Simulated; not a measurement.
**Be (Im-3m, 1 atom in the cell): following an unstable mode**

Aim: this structure of Be (Im-3m, 1 atom in the cell) is to be tested for unstable modes, and one is followed downhill.

Main program and level: unnamed code; DFT PBEsol, scalar-relativistic, plane waves, PAW.

Most raw output is cut from this account.

This is not the structure that Be takes at ambient pressure and room temperature (hexagonal, No. 194); it is a model or a phase of other conditions.

## (1) The starting structure

The structure is cubic, space group Im-3m (No. 229). The conventional cell has a = 2.493 Å, b = 2.493 Å, c = 2.493 Å, α = 90.00°, β = 90.00°, γ = 90.00°. Be has 8 Be at 2.16 Å nearest.

## (2) The dispersion

The cell comes from relaxations at this level that are not shown. Stability and thermal properties need the whole zone. Linear response on a 6×6×6 q mesh gives force constants as far as a supercell of that size would.

Contents of input.yaml:

```yaml
crystal:
  lattice:
    - [-1.2464343307, 1.2464343307, 1.2464343307]
    - [1.2464343307, -1.2464343307, 1.2464343307]
    - [1.2464343307, 1.2464343307, -1.2464343307]
  atoms:
    - { symbol: Be, position: [0.0, 0.0, 0.0] }
kpoints:
  mp_grid: { grid: [24, 24, 24] }
hamiltonian:
  xc: pbesol
scf:
  occupations: { method: methfessel_paxton, width: 0.15 }
output:
  eigenvalues: true
phonons:
  method: dfpt
  qmesh: [6, 6, 6]
  temperatures: { t_max: 1000, t_step: 50 }
  qpath:
    path:
      - [[0.0, 0.0, 0.0], [0.5, -0.5, 0.5], [0.0, 0.0, 0.5], [0.0, 0.0, 0.0], [0.25, 0.25, 0.25], [0.5, -0.5, 0.5]]
      - [[0.25, 0.25, 0.25], [0.0, 0.0, 0.5]]
    npoints: 10
```

Started as:

```console
dft run input.yaml --threads 4 --pin off --max-ram 7168MiB --backend cpu --events-out ev --progress --plain --runs-dir out
```

Elapsed: 2.6 min, on 4 threads of Arm Neoverse V1, shared host; peak memory 1.5 GiB; 8.7 min of CPU time.

Numbers from this step:

```yaml
volume_per_atom: 7.746 Å³
gap_on_the_k_mesh: 0 eV
sum_rule_residual_before_enforcement: 1.63e-5 eV/Å²
lowest_frequency_on_the_path: -39.98 cm⁻¹
highest_frequency_on_the_path_or_at_a_solved_wavevector: 686.1 cm⁻¹
lowest_mode_on_the_q_mesh_acoustic_modes_at_gamma_apart: -39.98 cm⁻¹
```

Frequencies (cm⁻¹) solved at each irreducible wavevector; negative means imaginary. Frequencies by wavevector, by row:

| q in reciprocal lattice units | star | mode 1 | mode 2 | mode 3 |
| --- | --- | --- | --- | --- |
| 0 0 0 | 1 | 0 | 0 | 0 |
| 0 0 0.1667 | 12 | 80.3 | 317.3 | 362.4 |
| 0 0 0.3333 | 12 | 58.8 | 531.3 | 582.4 |
| 0 0 -0.5 | 6 | -40 | 604.9 | 669.8 |
| 0 0.1667 0.1667 | 24 | 213 | 340.2 | 592.1 |
| 0 0.1667 0.3333 | 48 | 268.9 | 536 | 657.1 |
| 0 0.3333 0.3333 | 8 | 422.2 | 561.2 | 561.2 |
| 0.1667 0.1667 0.1667 | 8 | 276.7 | 276.7 | 686.1 |
| 0.1667 0.1667 0.3333 | 12 | 269.1 | 510.7 | 552.5 |
| 0.1667 0.1667 -0.1667 | 6 | 358.6 | 379.4 | 379.4 |
| 0.1667 0.3333 -0.3333 | 24 | 398.1 | 543.4 | 588.9 |
| 0.1667 -0.5 -0.5 | 12 | 397.3 | 619.1 | 679.6 |
| 0.1667 -0.5 -0.3333 | 24 | 494.3 | 580.9 | 651.5 |
| 0.3333 0.3333 -0.3333 | 6 | 594.1 | 594.1 | 603.5 |
| 0.3333 -0.5 -0.5 | 12 | 595 | 637.4 | 641.7 |
| -0.5 -0.5 -0.5 | 1 | 664.6 | 664.6 | 664.6 |

Interpolated from a 6×6×6 q mesh. The phonon branches at the labelled points (cm⁻¹):

| point | branch 1 | branch 2 | branch 3 |
| --- | --- | --- | --- |
| Γ | 0 | 0 | 0 |
| halfway | 500 | 500 | 511 |
| H | 665 | 665 | 665 |
| halfway | 506 | 629 | 659 |
| N | -40 | 605 | 670 |
| halfway | 73 | 444 | 481 |
| Γ | 0 | 0 | 0 |
| halfway | 206 | 206 | 646 |
| P | 426 | 426 | 426 |
| halfway | 480 | 605 | 605 |
| H | 665 | 665 | 665 |
| jump to P | 426 | 426 | 426 |
| halfway | 212 | 562 | 596 |
| N | -40 | 605 | 670 |

Symmetry leaves 16 wavevectors to solve. The lowest mode among them, the acoustic zeros apart, lies at q = (0, 0, -0.5) and is imaginary, 40.0i cm⁻¹, so the energy falls along it.

## (3) The mode frozen in, largest atomic shift 0 Å

The mode followed lies at q = (0, 0, -0.5) with frequency 40.0i cm⁻¹, the softest among the wavevectors solved. At small amplitude the distorted cell has space group no. 63 by a symmetry search on the positions. The undistorted cell that holds it gives the zero of energy on the same k mesh.

System of this step: Be. The structure is cubic, space group Im-3m (No. 229). The conventional cell has a = 2.493 Å, b = 2.493 Å, c = 2.493 Å, α = 90.00°, β = 90.00°, γ = 90.00°. Be has 8 Be at 2.16 Å nearest.

Contents of input.yaml:

```yaml
crystal:
  lattice:
    - [-1.2464343307, 1.2464343307, 1.2464343307]
    - [1.2464343307, -1.2464343307, 1.2464343307]
    - [2.4928686614, 2.4928686614, 0.0]
  atoms:
    - { symbol: Be, position: [0.0, 0.0, 0.0] }
    - { symbol: Be, position: [0.5, 0.5, 0.5] }
kpoints:
  mp_grid: { grid: [18, 18, 12] }
hamiltonian:
  xc: pbesol
scf:
  occupations: { method: methfessel_paxton, width: 0.15 }
output:
  forces: true
  stress: true
  eigenvalues: true
```

The job ended after 1.1 s (4 threads; peak memory 0.34 GiB).

This step gave:

```
pressure                         : -0.03607 GPa
energy from the undistorted cell : 0 meV/atom
```

The run ends at a pressure of -0.04 GPa.

## (4) The mode frozen in, largest atomic shift 0.14 Å

The atoms are moved along the unstable eigenvector, the largest shift by 0.14 Å, with the cell fixed.

input.yaml, the sections that differ from step 3:

```yaml
crystal:
  lattice:
    - [-1.2464343307, 1.2464343307, 1.2464343307]
    - [1.2464343307, -1.2464343307, 1.2464343307]
    - [2.4928686614, 2.4928686614, 0.0]
  atoms:
    - { symbol: Be, position: [-0.0397112575, 0.0397112575, 0.0] }
    - { symbol: Be, position: [0.5397112575, 0.4602887425, 0.5] }
# kpoints, hamiltonian, scf, output: as in step 3
```

The job ended after 1.4 s (4 threads; peak memory 0.35 GiB; 4.7 s of CPU time).

This step gave:

```
pressure                         : 1.196 GPa
energy from the undistorted cell : -2.861 meV/atom
```

The energy, extrapolated to zero smearing, is -2.86 meV/atom against the undistorted cell.

The run ends at a pressure of 1.20 GPa, with forces up to 0.032 eV/Å.

## (5) Energy along the mode, all amplitudes (two of the runs are shown above)

An imaginary frequency means negative curvature, so the energy should fall and then rise again as anharmonic terms take over.

This step gave:

* depth at the lowest point sampled: 2.861 meV/atom
* largest atomic shift at that point: 0.14 Å

Table of energy from the parent by largest atomic shift:

| largest atomic shift (Å) | energy from the parent (meV/atom) |
| --- | --- |
| 0.000 | 0 |
| 0.040 | -0.372 |
| 0.080 | -1.09 |
| 0.140 | -2.86 |
| 0.220 | 1.08 |
| 0.320 | 52.6 |

Displacement at unit largest shift by atom:

| atom | x (Å) | y (Å) | z (Å) | size |
| --- | --- | --- | --- | --- |
| Be1 | 0.707 | -0.707 | 0.000 | 1.000 |
| Be2 | -0.707 | 0.707 | 0.000 | 1.000 |

The lowest of the steps tried is at 0.14 Å, 2.86 meV/atom below the parent; the bottom of the well need not coincide with a step.

## (6) Relaxation from the frozen mode

Starting from the lowest point found, all atoms and the cell are let go, so that strain and other modes of the same symmetry can join in.

Edit input.yaml of step 4 so:

```diff
@@ -18 +18,6 @@
   eigenvalues: true
+relax:
+  adjacent_minimum: "off"
+  f_tol: 0.002
+  max_steps: 120
+  cell: { stress_tol: 0.03 }
```

Run time: 16 s. Hardware: 4 threads; peak memory 0.38 GiB.

Step by step:

| step | energy less that of the first step (eV) | largest force component (eV/Å) | pressure (GPa) | volume (Å³) |
| --- | --- | --- | --- | --- |
| 1 | 0.0000 | 0.0227 | 1.20 | 15.49 |
| 2 | -0.0568 | 0.2170 | 1.16 | 15.53 |
| 3 | -0.1767 | 0.0803 | 0.60 | 15.59 |
| 4 | -0.1716 | 0.0609 | 1.21 | 15.53 |
| 5 | -0.1850 | 0.0005 | 0.32 | 15.63 |
| 6 | -0.1856 | 0.0006 | 0.08 | 15.65 |
| 7 | -0.1856 | 0.0006 | 0.05 | 15.65 |
| 8 | -0.1857 | 0.0002 | 0.01 | 15.66 |
| 9 | -0.1857 | 0.0000 | 0.00 | 15.66 |
| 10* | -0.1861 | 0.0001 | 0.04 | 15.66 |
| 11 | -0.1861 | 0.0000 | 0.00 | 15.66 |
| 12* | -0.1861 | 0.0000 | 0.00 | 15.66 |

Relaxation steps marked * repeat the geometry before them on a plane-wave basis chosen anew for their cell, so energy and pressure can jump there. Relaxation step 4 was tried and not accepted.

The run keeps the 8 symmetry operations that it works with, so distortions that break them were not tested.

| cell as run | before | after | change |
| --- | --- | --- | --- |
| a (Å) | 2.159 | 2.252 | +4.3 % |
| b (Å) | 2.159 | 2.252 | +4.3 % |
| c (Å) | 3.525 | 3.566 | +1.1 % |
| γ (°) | 109.47 | 120.00 | +9.6 % |
| volume (Å³/atom) | 7.75 | 7.83 | +1.1 % |

The atoms that moved most (Å, as changes of fractional coordinates times the final cell):

| atom | dx | dy | dz | length |
| --- | --- | --- | --- | --- |
| Be1 | 0.120 | -0.120 | 0.000 | 0.170 |
| Be2 | -0.120 | 0.120 | 0.000 | 0.170 |

The relaxed structure:

```xyz
2
Lattice="-1.3792 1.3792 1.1261 1.3792 -1.3792 1.1261 2.5213 2.5213 0.0000" Properties=species:S:1:pos:R:3 pbc="T T T"
Be    0.2299   -0.2299    0.0000
Be    1.0308    1.4905    1.1261
```

Numbers from this step:

```
pressure        : 0.001471 GPa
volume per atom : 7.831 Å³
```

The distorted start has space group Cmcm; the relaxation ends in P6_3/mmc.

## (7) The new phase in its own primitive cell

The relaxed structure is symmetrised, reduced to its primitive cell and relaxed tightly, as its phonons need.

input.yaml, the sections that differ from step 6:

```yaml
crystal:
  lattice:
    - [2.2521671657, 0.0, 0.0]
    - [-1.1260835828, 1.950433979, 0.0]
    - [0.0, 0.0, 3.5656142435]
  atoms:
    - { symbol: Be, position: [0.6666666667, 0.3333333333, 0.75] }
    - { symbol: Be, position: [0.3333333333, 0.6666666667, 0.25] }
kpoints:
  mp_grid: { grid: [21, 21, 12] }
relax:
  adjacent_minimum: "off"
  f_tol: 0.001
  max_steps: 60
  cell: { stress_tol: 0.01 }
# hamiltonian, scf, output: as in step 6
```

Run time: 3.1 s. Hardware: 4 threads; peak memory 0.33 GiB; 11 s of CPU time.

The steps of the relaxation:

| step | energy less that of the first step (eV) | largest force component (eV/Å) | pressure (GPa) | volume (Å³) |
| --- | --- | --- | --- | --- |
| 1 | 0.0000 | 0.0000 | 0.02 | 15.66 |
| 2 | -0.0001 | 0.0000 | 0.02 | 15.67 |
| 3 | -0.0001 | 0.0000 | 0.01 | 15.67 |
| 4* | -0.0001 | 0.0000 | 0.01 | 15.67 |

Relaxation steps marked * repeat the geometry before them on a plane-wave basis chosen anew for their cell, so energy and pressure can jump there.

Forces are held to the 24 operations that the run works with; a distortion that breaks them can't arise in this run.

| conventional cell, symmetrised | before | after | change |
| --- | --- | --- | --- |
| a (Å) | 2.252 | 2.255 | +0.1 % |
| b (Å) | 2.252 | 2.255 | +0.1 % |
| c (Å) | 3.566 | 3.558 | -0.2 % |
| volume (Å³/atom) | 7.83 | 7.83 | +0.0 % |

The relaxed structure:

```
Be
1.0
     2.25486    0.00000    0.00000
    -1.12743    1.95277    0.00000
     0.00000    0.00000    3.55839
Be
2
Cartesian
  1.1274 0.6509 2.6688
  0.0000 1.3018 0.8896
```

Numbers from this step:

```
pressure        : 0.008660 GPa
volume per atom : 7.834 Å³
```

The forces vanish by symmetry and the pressure is 0.009 GPa, within the tolerances set. The cell now holds 7.83 Å³/atom.

## (8) Modes of the new phase, k-mesh 21×21×12

A relaxed structure may still be a saddle point, so its zone-centre modes are computed. No field response is asked, since the mesh shows no gap.

input.yaml, the sections that differ from step 7:

```yaml
crystal:
  lattice:
    - [2.2548628953, 0.0, 0.0]
    - [-1.1274314476, 1.9527685494, 0.0]
    - [0.0, 0.0, 3.558386995]
  atoms:
    - { symbol: Be, position: [0.6666666667, 0.3333333333, 0.75] }
    - { symbol: Be, position: [0.3333333333, 0.6666666667, 0.25] }
output:
  eigenvalues: true
phonons:
  method: dfpt
# kpoints, hamiltonian, scf: as in step 7
# relax: removed
```

Run time: 4.9 s. Hardware: 4 threads; peak memory 0.52 GiB; 16 s of CPU time.

This step gave:

- sum-rule residual before enforcement: 1.89e-4 eV/Å²
- point group: 6/mmm
- highest optical mode at the zone centre (no LO-TO term): 700.6 cm⁻¹
- lowest optical zone-centre mode: 461.2 cm⁻¹

Patterns of degenerate modes are one choice out of their space. Modes at Γ:

| mode | frequency (cm⁻¹) | symmetry |
| --- | --- | --- |
| 1 | 0.0 | acoustic |
| 2 | 0.0 | acoustic |
| 3 | 0.0 | acoustic |
| 4 | 461.2 | E2g |
| 5 | 461.2 | E2g |
| 6 | 700.6 | B1g |

Displacements in mode 5 (461.2 cm⁻¹), the largest set to 1:
```
Be1  0.00  1.00  0.00
Be2  0.00 -1.00  0.00
```

Displacements in mode 6 (700.6 cm⁻¹), the largest set to 1:
```
Be1  0.00  0.00  1.00
Be2  0.00  0.00 -1.00
```

Before it was imposed, the acoustic sum rule was missed by 1.9e-4 eV/Å². Small misses are needed for a sound result but don't prove that mesh and cutoff are converged. The lowest optical mode is real, 461 cm⁻¹.

## (9) The phases reached

The phases reached along the modes that were followed are set side by side.

Energies are those of the first relaxation, on the mesh of the frozen mode; space group, volume and gap are those of the last relaxation. Phases, by row:

| mode frozen in | space group | energy from parent (meV/atom) | volume (Å³/atom) | gap on mesh (eV) | lowest zone-centre optical mode (cm⁻¹) | largest shift (Å) |
| --- | --- | --- | --- | --- | --- | --- |
| parent | Im-3m | 0 | 7.746 | 0 | – | – |
| q = (0, 0, -0.5), 40i cm⁻¹ | P6_3/mmc | -95.92 | 7.83 | 0 | 461.2 | 0.325 |

## (10) What came out

| Quantity | Value |
| --- | --- |
| unstable mode of the parent | q = (0, 0, -0.5), 40i cm⁻¹ |
| depth at the lowest point sampled | 2.86 meV/atom |
| largest atomic shift at that point | 0.14 Å |
| space group reached (within 0.01 Å) | P6_3/mmc |
| energy gained over the parent (first relaxation, on the mesh of the frozen mode) | 95.9 meV/atom |
| volume per atom, phase reached | 7.83 Å³ |
| lowest optical zone-centre mode, phase reached | 461 cm⁻¹ |
| highest optical mode at the zone centre (no LO-TO term), phase reached | 701 cm⁻¹ |

Along this mode the structure falls into P6_3/mmc, 95.9 meV/atom below the parent. At the parent's cell the well is 2.861 meV/atom deep on the steps tried, with its lowest point at a shift of 0.14 Å. Relaxing atoms and cell changes the gain by +93.06 meV/atom against the lowest step (energies at zero smearing). Most of the total comes from this relaxation. The new phase has no imaginary mode at the zone centre of its cell; other wavevectors were not checked. Each path keeps the symmetry of its pattern, so a lower phase may lie along a pattern not tried. With no gap, or one that is small against the smearing, the frequencies hang on the k mesh and the smearing, most of all near Kohn anomalies. A phonon run warned that its eigensolver left some bands unconverged in a pass.

[Logs are printed without paths, hosts, clocks, repeated set-up lines and the standing remarks that a program may print on its own settings, such as how far it seeks lower states.]

[Hosts, paths, dates, database ids (printed as entryN), source tags and the programs' standing remarks are cut or masked in the printed files.]
